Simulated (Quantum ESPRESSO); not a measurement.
# Grüneisen parameters and expansion of BeS (F-43m), part 5 of 8

Aim: how the vibrations of BeS shift with volume, and the expansion that follows.

What experiment has found for this phase:
- heat capacity C_P per formula unit 34.2 J/mol/K and bulk modulus 105 GPa near room temperature (given in “High-Throughput Prediction of Finite-Temperature Properties using the Quasi-Harmonic Approximation”, 2016, arXiv:1603.06924)

Quantum ESPRESSO 7.5; DFT LDA, scalar-relativistic, plane waves, GBRV ultrasoft pseudopotentials.

So far. Step 4 (Self-consistent run): On a basis chosen for the relaxed cell the pressure is -0.011 GPa, small enough for phonons. Step 5 (Born charges and dielectric tensor): The Born charges sum to zero within 0.0056 e; the rest is removed before use. Acoustic frequencies in this log differ from zero by the error of the sum rule, which ph.x does not impose.

The database entry behind the starting cell differs from later determinations by our own check (0.1 to 0.3 % short, probably kX units), so it need not match the best structure at ambient conditions.

## (6) Forces on a displaced cell

One atom (for the harmonic constants) or a pair of atoms (for the cubic ones) is moved by a few hundredths of an ångström; the forces on all atoms give a column of force constants. The threshold is tight because the forces are small.

System of this step: BeS. Symmetry: Cm, No. 8, monoclinic system. The conventional cell has a = 11.750 Å, b = 6.784 Å, c = 6.784 Å, α = 90.00°, β = 125.26°, γ = 90.00°. Nearest to Be lie 4 S at 2.08 to 2.09 Å. Be has 4 S at 2.06 to 2.08 Å nearest. Be has 4 S at 2.08 Å nearest. Nearest to Be lie 4 S at 2.08 Å. Farther neighbours and most contacts between anions are not listed.

Input file disp-00002.in:

```
 &control
    calculation='scf',
    prefix='x',
    outdir='./tmp',
    pseudo_dir='./pseudo',
    tprnfor=.true.,
    disk_io='none',
 /
 &system
    ibrav=0,
    nat=16,
    ntyp=2,
    ecutwfc=45.0,
    ecutrho=270.0,
    occupations='fixed',
    nbnd=42,
 /
 &electrons
    conv_thr=1.0d-11,
    mixing_beta=0.7,
    electron_maxstep=100,
 /
ATOMIC_SPECIES
 Be      9.0122  Be.upf
 S      32.0600  S.upf
CELL_PARAMETERS angstrom
     0.000000000    4.796740064    4.796740064
     4.796740064    0.000000000    4.796740064
     4.796740064    4.796740064    0.000000000
ATOMIC_POSITIONS crystal
 Be     0.000000000   0.000000000   0.000000000
 Be     0.500000000   0.000000000   0.000000000
 Be     0.000000000   0.500000000   0.000000000
 Be     0.500000000   0.500000000   0.000000000
 Be     0.000000000   0.000000000   0.500000000
 Be     0.500000000   0.000000000   0.500000000
 Be     0.000000000   0.500000000   0.500000000
 Be     0.500000000   0.500000000   0.500000000
 S      0.127948281   0.125000000   0.125000000
 S      0.625000000   0.125000000   0.125000000
 S      0.125000000   0.625000000   0.125000000
 S      0.625000000   0.625000000   0.125000000
 S      0.125000000   0.125000000   0.625000000
 S      0.625000000   0.125000000   0.625000000
 S      0.125000000   0.625000000   0.625000000
 S      0.625000000   0.625000000   0.625000000
K_POINTS automatic
 3 3 3 0 0 0
```

Command:

```sh
$ OMP_NUM_THREADS=1 mpirun -n 4 pw.x -nk 4 -in disp-00002.in > disp-00002.out
```

Output:

```text
[banner, memory and clock lines left out]
Program PWSCF v.7.5

     Message from routine setup:
     using ibrav=0 with symmetry is DISCOURAGED, use correct ibrav instead

     G-vector sticks info

     bravais-lattice index     =            0
     lattice parameter (alat)  =      12.8192  a.u.
     unit-cell volume          =    1489.5845 (a.u.)^3
     number of atoms/cell      =           16
     number of atomic types    =            2
     number of electrons       =        80.00
     number of Kohn-Sham states=           42
     kinetic-energy cutoff     =      45.0000  Ry
     charge density cutoff     =     270.0000  Ry
     scf convergence threshold =      1.0E-11
     mixing beta               =       0.7000
     number of iterations used =            8  plain     mixing
     Exchange-correlation=  SLA  PZ   NOGX NOGC
                           (   1   1   0   0   0   0   0)

     celldm(1)=  12.819174  celldm(2)=   0.000000  celldm(3)=   0.000000
     celldm(4)=   0.000000  celldm(5)=   0.000000  celldm(6)=   0.000000

     crystal axes: (cart. coord. in units of alat)
               a(1) = (   0.000000   0.707107   0.707107 )
               a(2) = (   0.707107   0.000000   0.707107 )
               a(3) = (   0.707107   0.707107   0.000000 )

     reciprocal axes: (cart. coord. in units 2 pi/alat)
               b(1) = ( -0.707107  0.707107  0.707107 )
               b(2) = (  0.707107 -0.707107  0.707107 )
               b(3) = (  0.707107  0.707107 -0.707107 )

     PseudoPot. # 1 for Be read from file:
     ./pseudo/Be.upf
     Pseudo is Ultrasoft, Zval =  4.0
     Using radial grid of  769 points,  6 beta functions with:
                l(1) =   0
                l(2) =   0
                l(3) =   0
                l(4) =   1
                l(5) =   1
                l(6) =   2
     Q(r) pseudized with 10 coefficients,  rinner =    1.000   1.000   1.000
                                                       1.000   1.000

     PseudoPot. # 2 for S  read from file:
     ./pseudo/S.upf
     Pseudo is Ultrasoft + core correction, Zval =  6.0
     Using radial grid of  907 points,  6 beta functions with:
                l(1) =   0
                l(2) =   0
                l(3) =   1
                l(4) =   1
                l(5) =   2
                l(6) =   2
     Q(r) pseudized with  8 coefficients,  rinner =    1.300   1.300   1.300
                                                       1.300   1.300

     atomic species   valence    mass     pseudopotential
     Be                4.00     9.01220     Be( 1.00)
     S                 6.00    32.06000     S ( 1.00)

      2 Sym. Ops. (no inversion) found

   Cartesian axes

     site n.     atom                  positions (alat units)
         1        Be     tau(   1) = (   0.0000000   0.0000000   0.0000000  )
         2        Be     tau(   2) = (   0.0000000   0.3535534   0.3535534  )
         3        Be     tau(   3) = (   0.3535534   0.0000000   0.3535534  )
         4        Be     tau(   4) = (   0.3535534   0.3535534   0.7071068  )
         5        Be     tau(   5) = (   0.3535534   0.3535534   0.0000000  )
         6        Be     tau(   6) = (   0.3535534   0.7071068   0.3535534  )
         7        Be     tau(   7) = (   0.7071068   0.3535534   0.3535534  )
         8        Be     tau(   8) = (   0.7071068   0.7071068   0.7071068  )
         9        S      tau(   9) = (   0.1767767   0.1788614   0.1788614  )
        10        S      tau(  10) = (   0.1767767   0.5303301   0.5303301  )
        11        S      tau(  11) = (   0.5303301   0.1767767   0.5303301  )
        12        S      tau(  12) = (   0.5303301   0.5303301   0.8838835  )
        13        S      tau(  13) = (   0.5303301   0.5303301   0.1767767  )
        14        S      tau(  14) = (   0.5303301   0.8838835   0.5303301  )
        15        S      tau(  15) = (   0.8838835   0.5303301   0.5303301  )
        16        S      tau(  16) = (   0.8838835   0.8838835   0.8838835  )

     number of k points=    10
                       cart. coord. in units 2pi/alat
        k(    1) = (   0.0000000   0.0000000   0.0000000), wk =   0.0740741
        k(    2) = (   0.2357023   0.2357023  -0.2357023), wk =   0.2962963
        k(    3) = (   0.4714045   0.0000000  -0.0000000), wk =   0.1481481
        k(    4) = (  -0.0000000  -0.4714045   0.4714045), wk =   0.1481481
        k(    5) = (  -0.2357023   0.2357023   0.2357023), wk =   0.1481481
        k(    6) = (   0.2357023   0.2357023   0.2357023), wk =   0.1481481
        k(    7) = (  -0.0000000   0.4714045   0.0000000), wk =   0.2962963
        k(    8) = (  -0.0000000  -0.4714045  -0.4714045), wk =   0.1481481
        k(    9) = (  -0.4714045  -0.0000000  -0.4714045), wk =   0.2962963
        k(   10) = (   0.4714045   0.0000000  -0.4714045), wk =   0.2962963

     Dense  grid:   111547 G-vectors     FFT dimensions: (  72,  72,  72)

     Smooth grid:    60831 G-vectors     FFT dimensions: (  60,  60,  60)

     Initial potential from superposition of free atoms

     starting charge      79.9985, renormalised to      80.0000
     Starting wfcs are   72 randomized atomic wfcs

     per-process dynamical memory:   110.2 Mb

     Self-consistent Calculation

     iteration #  1     ecut=    45.00 Ry     beta= 0.70
     Davidson diagonalization with overlap
     ethr =  1.00E-02,  avg # of iterations =  3.9

     Threshold (ethr) on eigenvalues was too large:
     Diagonalizing with lowered threshold

     Davidson diagonalization with overlap
     ethr =  4.49E-04,  avg # of iterations =  2.4

     total energy              =    -417.95050359 Ry
     estimated scf accuracy    <       0.36836005 Ry

     iteration #  2     ecut=    45.00 Ry     beta= 0.70
     Davidson diagonalization with overlap
     ethr =  4.60E-04,  avg # of iterations =  2.0

     total energy              =    -417.99315673 Ry
     estimated scf accuracy    <       0.01745551 Ry

     iteration #  3     ecut=    45.00 Ry     beta= 0.70
     Davidson diagonalization with overlap
     ethr =  2.18E-05,  avg # of iterations =  5.4

     total energy              =    -417.99731964 Ry
     estimated scf accuracy    <       0.00168817 Ry

     iteration #  4     ecut=    45.00 Ry     beta= 0.70
     Davidson diagonalization with overlap
     ethr =  2.11E-06,  avg # of iterations =  4.8

     total energy              =    -417.99834187 Ry
     estimated scf accuracy    <       0.00081759 Ry

     iteration #  5     ecut=    45.00 Ry     beta= 0.70
     Davidson diagonalization with overlap
     ethr =  1.02E-06,  avg # of iterations =  2.0

     total energy              =    -417.99822500 Ry
     estimated scf accuracy    <       0.00026387 Ry

     iteration #  6     ecut=    45.00 Ry     beta= 0.70
     Davidson diagonalization with overlap
     ethr =  3.30E-07,  avg # of iterations =  5.3

     total energy              =    -417.99823376 Ry
     estimated scf accuracy    <       0.00095905 Ry

     iteration #  7     ecut=    45.00 Ry     beta= 0.70
     Davidson diagonalization with overlap
     ethr =  3.30E-07,  avg # of iterations =  3.1

     total energy              =    -417.99836912 Ry
     estimated scf accuracy    <       0.00001862 Ry

     iteration #  8     ecut=    45.00 Ry     beta= 0.70
     Davidson diagonalization with overlap
     ethr =  2.33E-08,  avg # of iterations =  4.9

     total energy              =    -417.99837811 Ry
     estimated scf accuracy    <       0.00000218 Ry

     iteration #  9     ecut=    45.00 Ry     beta= 0.70
     Davidson diagonalization with overlap
     ethr =  2.72E-09,  avg # of iterations =  6.4

     total energy              =    -417.99838071 Ry
     estimated scf accuracy    <       0.00000274 Ry

     iteration # 10     ecut=    45.00 Ry     beta= 0.70
     Davidson diagonalization with overlap
     ethr =  2.72E-09,  avg # of iterations =  2.0

     total energy              =    -417.99838092 Ry
     estimated scf accuracy    <       0.00000037 Ry

     iteration # 11     ecut=    45.00 Ry     beta= 0.70
     Davidson diagonalization with overlap
     ethr =  4.67E-10,  avg # of iterations =  3.6

     total energy              =    -417.99838087 Ry
     estimated scf accuracy    <       0.00000023 Ry

     iteration # 12     ecut=    45.00 Ry     beta= 0.70
     Davidson diagonalization with overlap
     ethr =  2.89E-10,  avg # of iterations =  4.0

     total energy              =    -417.99838093 Ry
     estimated scf accuracy    <          5.3E-09 Ry

     iteration # 13     ecut=    45.00 Ry     beta= 0.70
     Davidson diagonalization with overlap
     ethr =  6.62E-12,  avg # of iterations =  7.3

     total energy              =    -417.99838094 Ry
     estimated scf accuracy    <          1.6E-09 Ry

     iteration # 14     ecut=    45.00 Ry     beta= 0.70
     Davidson diagonalization with overlap
     ethr =  1.99E-12,  avg # of iterations =  4.5

     total energy              =    -417.99838094 Ry
     estimated scf accuracy    <          1.3E-11 Ry

     iteration # 15     ecut=    45.00 Ry     beta= 0.70
     Davidson diagonalization with overlap
     ethr =  1.00E-13,  avg # of iterations =  5.8

     total energy              =    -417.99838094 Ry
     estimated scf accuracy    <          4.8E-11 Ry

     iteration # 16     ecut=    45.00 Ry     beta= 0.70
     Davidson diagonalization with overlap
     ethr =  1.00E-13,  avg # of iterations =  2.0

     total energy              =    -417.99838094 Ry
     estimated scf accuracy    <          2.1E-11 Ry

     iteration # 17     ecut=    45.00 Ry     beta= 0.70
     Davidson diagonalization with overlap
     ethr =  1.00E-13,  avg # of iterations =  1.0

     End of self-consistent calculation

          k = 0.0000 0.0000 0.0000 (  7631 PWs)   bands (ev):

   -91.4383 -91.4195 -91.4193 -91.4193 -91.4190 -91.4190 -91.4185 -91.3995
    -8.1663  -6.4486  -6.4480  -6.4479  -6.4475  -5.8719  -5.8718  -5.8717
    -0.3356  -0.3325  -0.3325  -0.3293   0.5151   0.5187   0.5221   2.9269
     2.9344   2.9351   2.9351   2.9358   2.9433   4.6128   4.6274   4.6323
     4.6323   4.6324   4.6325   4.6376   4.6520   5.7163   5.7250   5.7342
     8.5472   8.5474

          k = 0.2357 0.2357-0.2357 (  7573 PWs)   bands (ev):

   -91.4383 -91.4195 -91.4193 -91.4193 -91.4190 -91.4190 -91.4185 -91.3995
    -7.8401  -7.0171  -6.3360  -6.3322  -6.3284  -6.0528  -6.0486  -6.0444
     0.1331   0.1384   0.1437   0.8556   0.8618   0.8677   0.9623   2.3307
     2.3403   2.3499   3.2628   3.2681   3.2733   3.4723   3.4814   3.4905
     3.7480   4.0837   4.0892   4.0952   4.8383   4.8534   5.3687   5.3833
     9.5624   9.5644

          k = 0.4714 0.0000-0.0000 (  7592 PWs)   bands (ev):

   -91.4383 -91.4195 -91.4193 -91.4192 -91.4190 -91.4190 -91.4185 -91.3995
    -7.7317  -6.6356  -6.5372  -6.5289  -6.5289  -6.5205  -5.8235  -5.8233
     0.5388   0.5486   0.5486   0.5582   0.9557   0.9557   1.7509   2.1253
     2.1257   2.3223   2.3224   3.1745   3.1894   3.1895   3.2040   3.4294
     3.4299   4.1498   4.5548   4.5636   4.5644   4.5725   4.7280   4.7281
     9.3287  10.5216

          k =-0.0000-0.4714 0.4714 (  7600 PWs)   bands (ev):

   -91.4383 -91.4195 -91.4193 -91.4193 -91.4190 -91.4190 -91.4185 -91.3995
[...]
10.7019  10.7031

          k =-0.2357 0.2357 0.2357 (  7573 PWs)   bands (ev):

[...]
9.5652   9.5667

          k = 0.2357 0.2357 0.2357 (  7573 PWs)   bands (ev):

[...]
9.5613   9.5636

          k =-0.0000 0.4714 0.0000 (  7592 PWs)   bands (ev):

[...]
9.3287  10.5217

          k =-0.0000-0.4714-0.4714 (  7600 PWs)   bands (ev):

[...]
10.7027  10.7043

          k =-0.4714-0.0000-0.4714 (  7600 PWs)   bands (ev):

[...]
0.6308   0.6353   0.9362   1.1527   1.1605   1.4248   1.8853   1.8947
     2.1248   2.1307   2.4760   2.5727   2.5828   3.1811   3.1861   3.6935
     3.7040   3.7385   3.8065   4.1363   4.1513   4.1987   4.2059   5.2428
    10.3583  10.6993

          k = 0.4714 0.0000-0.4714 (  7600 PWs)   bands (ev):

   -91.4383 -91.4195 -91.4193 -91.4193 -91.4190 -91.4190 -91.4185 -91.3995
    -7.3404  -7.0704  -7.0606  -6.4087  -6.4028  -5.9911  -5.9888  -5.9867
     0.6342   0.6384   0.9317   1.1574   1.1653   1.4233   1.8830   1.8926
     2.1180   2.1239   2.4702   2.5743   2.5845   3.1844   3.1897   3.6850
     3.6954   3.7467   3.8042   4.1451   4.1595   4.1928   4.2003   5.2549
    10.7018  10.7076

     highest occupied, lowest unoccupied level (ev):     5.7342    8.5472

!    total energy              =    -417.99838094 Ry
     estimated scf accuracy    <          6.5E-12 Ry

     The total energy is the sum of the following terms:
     one-electron contribution =    -129.71830155 Ry
     hartree contribution      =      62.67714850 Ry
     xc contribution           =    -106.57267760 Ry
     ewald contribution        =    -244.38455030 Ry

     convergence has been achieved in  17 iterations

     Forces acting on atoms (cartesian axes, Ry/au):

     atom    1 type  1   force =     0.00153343    0.00200773    0.00200773
     atom    2 type  1   force =    -0.00173435    0.00217080    0.00217080
     atom    3 type  1   force =    -0.00001602    0.00046409    0.00044942
     atom    4 type  1   force =    -0.00000056   -0.00002760   -0.00002773
     atom    5 type  1   force =    -0.00001602    0.00044942    0.00046409
     atom    6 type  1   force =    -0.00000056   -0.00002773   -0.00002760
     atom    7 type  1   force =    -0.00001825   -0.00000919   -0.00000919
     atom    8 type  1   force =     0.00001902   -0.00000887   -0.00000887
     atom    9 type  2   force =     0.00022161   -0.00681216   -0.00681216
     atom   10 type  2   force =    -0.00000453    0.00111854    0.00111854
     atom   11 type  2   force =     0.00059604   -0.00015920    0.00052811
     atom   12 type  2   force =    -0.00058814    0.00052426   -0.00015782
     atom   13 type  2   force =     0.00059604    0.00052811   -0.00015920
     atom   14 type  2   force =    -0.00058814   -0.00015782    0.00052426
     atom   15 type  2   force =     0.00000038   -0.00006586   -0.00006586
     atom   16 type  2   force =     0.00000005    0.00000548    0.00000548

     Total force =     0.011030     Total SCF correction =     0.000001
     Message from routine punch:
     Nothing written, as per user request (disk_io='none')
```

Elapsed: 2 min, on 4 MPI ranks of Arm Neoverse N1, shared host; 8.1 min of CPU time.

This step gave:

| Quantity | Value |
| --- | --- |
| gap on the k-mesh | 2.813 eV |

Force by atom:

| atom | x (eV/Å) | y (eV/Å) | z (eV/Å) | size |
| --- | --- | --- | --- | --- |
| Be1 | 0.039 | 0.052 | 0.052 | 0.083 |
| Be2 | -0.045 | 0.056 | 0.056 | 0.091 |
| Be3 | 0.000 | 0.012 | 0.012 | 0.017 |
| Be4 | 0.000 | -0.001 | -0.001 | 0.001 |
| Be5 | 0.000 | 0.012 | 0.012 | 0.017 |
| Be6 | 0.000 | -0.001 | -0.001 | 0.001 |
| Be7 | 0.000 | 0.000 | 0.000 | 0.001 |
| Be8 | 0.000 | 0.000 | 0.000 | 0.001 |
| S9 | 0.006 | -0.175 | -0.175 | 0.248 |
| S10 | 0.000 | 0.029 | 0.029 | 0.041 |
| S11 | 0.015 | -0.004 | 0.014 | 0.021 |
| S12 | -0.015 | 0.013 | -0.004 | 0.021 |
| S13 | 0.015 | 0.014 | -0.004 | 0.021 |
| S14 | -0.015 | -0.004 | 0.013 | 0.021 |
| S15 | 0.000 | -0.002 | -0.002 | 0.002 |
| S16 | 0.000 | 0.000 | 0.000 | 0.000 |

At this level the gap is 2.81 eV on the k-mesh of the self-consistent run, which can miss the band edges.

## (7) A displaced supercell

One atom (for the harmonic constants) or a pair of atoms (for the cubic ones) is moved by a few hundredths of an ångström; the forces on all atoms give a column of force constants. The threshold is tight because the forces are small.

disp-00001.in, as its differences from disp-00002.in of step 6:

```diff
@@ -30,3 +30,3 @@
 ATOMIC_POSITIONS crystal
- Be     0.000000000   0.000000000   0.000000000
+ Be     0.002948281   0.000000000   0.000000000
  Be     0.500000000   0.000000000   0.000000000
@@ -38,3 +38,3 @@
  Be     0.500000000   0.500000000   0.500000000
- S      0.127948281   0.125000000   0.125000000
+ S      0.125000000   0.125000000   0.125000000
  S      0.625000000   0.125000000   0.125000000
```

Command:

```sh
$ OMP_NUM_THREADS=1 mpirun -n 4 pw.x -nk 4 -in disp-00001.in > disp-00001.out
```

Output:

```text
[banner, memory and clock lines left out]
Program PWSCF v.7.5

     Message from routine setup:
     using ibrav=0 with symmetry is DISCOURAGED, use correct ibrav instead

     G-vector sticks info

     bravais-lattice index     =            0
     lattice parameter (alat)  =      12.8192  a.u.
     unit-cell volume          =    1489.5845 (a.u.)^3
     number of atoms/cell      =           16
     number of atomic types    =            2
     number of electrons       =        80.00
[...]
atom    1 type  1   force =    -0.00024185   -0.00564356   -0.00564356
     atom    2 type  1   force =     0.00000354    0.00079119    0.00079119
     atom    3 type  1   force =     0.00037908   -0.00054316    0.00041422
[...]
atom   15 type  2   force =    -0.00001896   -0.00000911   -0.00000911
     atom   16 type  2   force =     0.00001849   -0.00000892   -0.00000892

     Total force =     0.009548     Total SCF correction =     0.000001
     Message from routine punch:
     Nothing written, as per user request (disk_io='none')
[key lines of the parts left out:]
!    total energy              =    -417.99841101 Ry
convergence has been achieved in  20 iterations
```

The job ended after 2.3 min (4 MPI ranks).

[end of part 5 of 8]

[Logs are printed without paths, hosts, clocks, repeated set-up lines and the standing remarks that a program may print on its own settings, such as how far it seeks lower states.]

[Hosts, paths, dates, database ids (printed as entryN), source tags and the programs' standing remarks are cut or masked in the printed files.]

[A step with changed settings may run another functional than the one named; its input shows which.]

[Of the runs on displaced cells, only some may be shown.]
